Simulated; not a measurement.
# Li5SbO5 (C2/m): Li_Sb, q = −4, part 2 of 2

How does the lattice of Li5SbO5 (C2/m) respond to Li_Sb at charge −4, and which states lie at the filling edge? The model is a cell of 88 host atoms with 1 Sb taken out and 1 Li put in.

Plane-wave PAW DFT, PBEsol and r2SCAN; relaxation and single points of a defect supercell at fixed charge in a uniform background.

So far: The starting structure; Relaxing the atoms, PBEsol.

## 3. Single point on the relaxed structure

Level of this step: plane-wave PAW DFT, PBEsol; single point of a charged defect supercell on the structure relaxed with PBEsol.

The relaxed structure is kept and the sampling changed to a 2×2×2 shifted mesh. This run also reports how far each state near the gap is spread.

The sampling is now a 2×2×2 shifted mesh.

The input, qm4.point/input.yaml:

```yaml
crystal:
  checkpoint: "../qm4.relax.run"
  host: checkpoint
total_charge: -4
basis:
  ecutwfc: 420
  xc_grid: 2
hamiltonian:
  xc: pbesol
kpoints:
  mp_grid: { grid: [2, 2, 2], shift: [0.5, 0.5, 0.5] }
scf:
  occupations: { method: fermi_dirac, width: 0.01 }
  max_iter: 80
output:
  forces: true
  eigenvalues: true
  charged_corrections:
    epsilon: [3.28, 3.42, 3.24]
    static_epsilon: [[14.06, 0.0, 0.71], [0.0, 11.71, 0.0], [0.71, 0.0, 10.3]]
    defect_position: [0.5, 0.5, 0.5]
  eigenstates: { localisation: true }
  populations: true
checkpoint:
  read: "../qm4.relax.run"
  write: "../qm4.point.run"
  compress: false
  write_wavefunctions: false
  write_every: 100000
```

The run is started by

```sh
> dft run input.yaml --threads 4 --pin off --max-ram 7536MiB --backend cpu --events-out ev --progress --plain --runs-dir out
```

Numbers of over 12 decimals in the logs are rounded to 6 here.

The program printed:

```text
[...]
crystal.checkpoint: the structure is that of <dir>, a `relax` run, at its step 9: its result, under pbesol at a charge of -4 e; 88 atoms read, 0 with a starting moment; crystal.structure_sha256 for this input is
[...]
Crystal: 88 atoms, lattice volume = 855.080 Å³
Basis set: ecut = 420 eV, 16739 PW (Γ), exchange–correlation on 144×144×160 points (8 copies of the dense FFT grid, shifted against one another)
Bands: 324, of which v1, the nominal top of the filled ones, is band 236 counted from 1 (235 counted from 0)
Symmetry: 1 space group operations
[...]
k-points: 4 of 8 (time reversal used)
[...]
Stability of the state it starts from, as read at its close in the unpolarized treatment: not read negative (Ritz values of 1 − χ₀K, real part plus size of imaginary part, from 0.99 to 1.1, by its mixing steps under no symmetry)
[...]
iter 1 solved again at ethr=1.29e-6 eV; its pass at ethr=3.10e-3 eV (dr2=6.07e-3 eV) is discarded
[...]
SCF iter   7: F=-75651.546601 eV  HF=-75651.546601 eV  |F-HF|=1.92e-8  |Δ(HF+E_count)|=   4.00e-8  Δρ=3.05e-6  dr2=9.09e-8  ethr=2.12e-11  ⟨swp⟩=15.2  Hψ=7670  notcnv=0
SCF 1 converged in 7 iterations: F = -75651.546601 eV  dr2 = 9.09e-8
[...]
SCF converged after 7 iterations
Free energy (F): -75651.546601 eV
[...]
Internal energy: -75651.546601 eV  (E = F + TS)
E sigma→0 (E₀):  -75651.546601 eV
Fermi energy:    6.816979 eV
[...]
--- Forces (eV/Å), atoms counted from 1 ---
  atom   1  Li    -0.00941592     0.00225273     0.00802729
  atom   2  Li     0.00118282     0.00790579    -0.00572096
  atom   3  Li     0.00524869     0.00443990     0.00427950
  [... 5 atoms left out ...]
  atom   9  O     -0.02547917    -0.00127389     0.00478068
  [... 12 atoms left out ...]
  atom  22  O     -0.01471452    -0.00458452    -0.01344898
  [... 18 atoms left out ...]
  atom  41  O     -0.00091506     0.00289729    -0.00281176
  [... 21 atoms left out ...]
  atom  63  O      0.00121239    -0.00305609     0.00224249
  [... 4 atoms left out ...]
  atom  68  Li    -0.00147102    -0.00737034     0.00287202
  [... 4 atoms left out ...]
  atom  73  O      0.01445907     0.00434168     0.01307850
  [... 5 atoms left out ...]
  atom  79  Li     0.00178428     0.00771183    -0.00344261
  [... 3 atoms left out ...]
  atom  83  Li     0.00006682     0.00042095     0.00017211
  [... 3 atoms left out ...]
  atom  87  O      0.02495194     0.00029289    -0.00582918
  [... 1 atom left out ...]
  max |Σ_I F_I| component: 1.60e-6 eV/Å
--- Charged-cell corrections in eV (Makov–Payne, q = -4.000 e, ε = [3.280, 3.420, 3.240] of the electrons, [[14.060, 0.000, 0.710], [0.000, 11.710, 0.000], [0.710, 0.000, 10.300]] with the ions) ---
[...]
F Makov-Payne    = n/a  (the rows are of the electrons' constant alone; dft place-levels tells what screens the charge)
[...]
--- Band table (eV) ---
[...]
[... further k-points left out ...]
--- Löwdin populations: 88 sites ---
  site symbol       q [e]
     0     Li      2.2731
     1     Li      2.2562
     2     Li      2.2790
  [... 5 atoms left out ...]
     8      O      7.3100
  [... 12 atoms left out ...]
    21      O      7.3198
  [... 18 atoms left out ...]
    40      O      7.0618
  [... 21 atoms left out ...]
    62      O      7.0618
  [... 4 atoms left out ...]
    67     Li      2.2707
  [... 4 atoms left out ...]
    72      O      7.3198
  [... 5 atoms left out ...]
    78     Li      2.2707
  [... 3 atoms left out ...]
    82     Li      2.2916
  [... 3 atoms left out ...]
    86      O      7.3100
  [... 1 atom left out ...]
  spilling = 0.010375 (of n_electrons = 472.000000)
```

Run time: 1.7 min. Hardware: 4 threads of Arm Neoverse V2, shared host; peak memory 5 GiB.

In the SCF lines HF is the Harris–Foulkes energy and dr2 the Hartree energy of the density residual, in eV; the loop may stop once dr2 is under the threshold and the program's other checks hold. Hψ counts applications of the Hamiltonian.

Under PBEsol at a 2×2×2 shifted mesh the largest force component on this structure is 0.04 eV/Å.

States next to the filling edge at the first k-point, on the run's own zero (eigenstates.tsv). The participation number counts the atoms that a state is spread over, of 88; bands count from 0.

```tsv
spin	band	energy (eV)	occupation	participation	largest share on	share
both	230	5.223	2.00	8.2	O73	0.18
both	231	5.252	2.00	8.8	O22	0.22
both	232	5.289	2.00	9.2	O87	0.18
both	233	5.523	2.00	7.4	O22	0.20
both	234	5.585	2.00	7.3	O73	0.19
both	235	5.769	2.00	6.2	O22	0.22
both	236	7.992	0.00	40.7	Sb6	0.06
both	237	8.368	0.00	37.2	Sb6	0.07
both	238	8.609	0.00	29.3	Sb39	0.08
both	239	9.467	0.00	56.2	Li46	0.04
both	240	9.506	0.00	33.0	Li2	0.08
```

Under PBEsol at the first k-point of a 2×2×2 shifted mesh, the highest filled state is spread over 6 of 88 atoms, and the lowest empty one, 2.22 eV above it, is spread over 41 of 88 atoms.

Valence electrons by atom (Löwdin), nearest atoms first, with the excess over far atoms of the same element, which can also hold differences between inequivalent host sites (the log counts sites from 0):

```tsv
atom	distance from the centre (Å)	electrons	excess
Li83	0.01	2.292	0.024
O63	2.08	7.062	0.011
O41	2.09	7.062	0.011
O73	2.13	7.320	0.269
O22	2.13	7.320	0.269
O9	2.17	7.310	0.259
O87	2.18	7.310	0.259
Li68	2.55	2.271	0.003
```

## 4. Single point on the relaxed structure, r2SCAN

r2SCAN on the same structure is run to see how far the result rests on the functional, though not on the errors that semilocal functionals share; the sampling changes too, to one point at (¼, ¼, ¼), so differences hold both changes.

The sampling is now one point at (¼, ¼, ¼).

The input, qm4.r2scan/input.yaml:

```yaml
crystal:
  checkpoint: "../qm4.relax.run"
  host: checkpoint
total_charge: -4
basis:
  ecutwfc: 500
  xc_grid: 2
hamiltonian:
  xc: r2scan
kpoints:
  mp_grid: { grid: [1, 1, 1], shift: [0.25, 0.25, 0.25] }
scf:
  occupations: { method: fermi_dirac, width: 0.01 }
  max_iter: 80
output:
  forces: true
  eigenvalues: true
  charged_corrections:
    epsilon: [3.28, 3.42, 3.24]
    static_epsilon: [[14.06, 0.0, 0.71], [0.0, 11.71, 0.0], [0.71, 0.0, 10.3]]
    defect_position: [0.5, 0.5, 0.5]
checkpoint:
  write: "../qm4.r2scan.run"
  compress: false
  write_wavefunctions: false
  write_every: 100000
```

The program printed:

```text
[...]
Crystal: 88 atoms, lattice volume = 855.080 Å³
Basis set: ecut = 500 eV, 21709 PW (Γ), exchange–correlation on 160×160×180 points (8 copies of the dense FFT grid, shifted against one another)
Bands: 324, of which v1, the nominal top of the filled ones, is band 236 counted from 1 (235 counted from 0)
Symmetry: 1 space group operations
[...]
k-points: 1
[...]
SCF iter   1: F=—  HF=-76693.433122 eV  |F-HF|=—  |Δ(HF+E_count)|=         —  Δρ=1.51e-2  dr2=3.93e0  dr2_τ=2.59e0  ethr=1.77e-3  ⟨swp⟩=6.0  Hψ=1390  notcnv=0  defer=52
[...]
SCF iter   3: F=—  HF=-76694.644132 eV  |F-HF|=—  |Δ(HF+E_count)|=   2.57e-1  Δρ=3.63e-3  dr2=1.25e-1  dr2_τ=2.02e-2  ethr=1.90e-4  ⟨swp⟩=3.0  Hψ=521  notcnv=0  defer=29
[...]
--- Forces (eV/Å), atoms counted from 1 ---
  atom   1  Li    -0.03138140    -0.00474479    -0.03646306
  atom   2  Li    -0.00369741     0.00407912     0.00023917
  atom   3  Li     0.05664557     0.00438884    -0.00580107
  [... 5 atoms left out ...]
  atom   9  O     -0.01311592    -0.00241942    -0.02183974
  [... 12 atoms left out ...]
  atom  22  O     -0.04442980    -0.00414627     0.02010646
  [... 18 atoms left out ...]
  atom  41  O      0.00004836     0.25934831    -0.00356438
  [... 21 atoms left out ...]
  atom  63  O      0.00030884    -0.25956162     0.00296356
  [... 4 atoms left out ...]
  atom  68  Li    -0.02851474    -0.00496240     0.02338024
  [... 4 atoms left out ...]
  atom  73  O      0.04410234     0.00379534    -0.02102977
  [... 5 atoms left out ...]
  atom  79  Li     0.02882618     0.00533539    -0.02369455
  [... 3 atoms left out ...]
  atom  83  Li     0.00030727     0.00028581     0.00008418
  [... 3 atoms left out ...]
  atom  87  O      0.01250955     0.00145684     0.02067566
  [... 1 atom left out ...]
  max |Σ_I F_I| component: 2.62e-3 eV/Å
[...]
--- Band table (eV) ---
[...]
[key lines of the parts left out:]
SCF converged after 10 iterations
Free energy (F): -76694.618590 eV
Fermi energy:    6.963017 eV
```

It took 36 s on 4 threads; peak memory 2.4 GiB.

Under r2SCAN at one point at (¼, ¼, ¼) the largest force component on this structure is 0.26 eV/Å, so it isn't at rest in these settings. Filled and empty levels lie 2.73 eV apart, against 2.24 eV under PBEsol at the same k-points.

## 5. Results

```
charge                                                                 : −4
total moment                                                           : none, the run has no spin polarisation
energy gained in the first finished relaxation of this state as set up : 5.97 eV, from the randomly displaced start
largest displacement from the ideal sites (PBEsol)                     : 0.40 Å
neighbours of Li83 (PBEsol)                                            : O 2.08, O 2.08, O 2.13, O 2.13, O 2.17, O 2.17 Å
move of Li83 off its site                                              : 0.00 Å
highest filled state at the first k-point                              : spread over 6 of 88 atoms
lowest empty state at the first k-point                                : 2.22 eV above it, spread over 41 of 88 atoms
```

What this shows: At charge −4 the cell relaxes by 5.97 eV from its start (a figure that depends in part on that start) in its first finished relaxation; after the last one (PBEsol) atoms stand up to 0.40 Å from the ideal sites; at the first k-point the highest filled state is spread over 6 of 88 atoms and the lowest empty one lies 2.22 eV above it. The energy fell by 5.973 eV from the randomly displaced start; against the sites as typed, Li79 ends farthest off, by 0.40 Å, once the mean shift is taken out. Keep in mind: the images are only 8.1 Å apart; PBEsol makes the gap too small and tends to spread out bound carriers; spin–orbit coupling, which can matter with heavy atoms, is left out.

[Logs are printed without paths, hosts, clocks, repeated set-up lines and the standing remarks that a program may print on its own settings, such as how far it seeks lower states.]

[Hosts, paths, dates, database ids (printed as entryN), source tags and the programs' standing remarks are cut or masked in the printed files.]

[A defect's name tells the site on which it was built; relaxed atoms can leave that site.]

[For some hosts the program warned that the k-mesh of the response run may be too coarse for force constants and the static dielectric constant; such warnings are not shown here.]
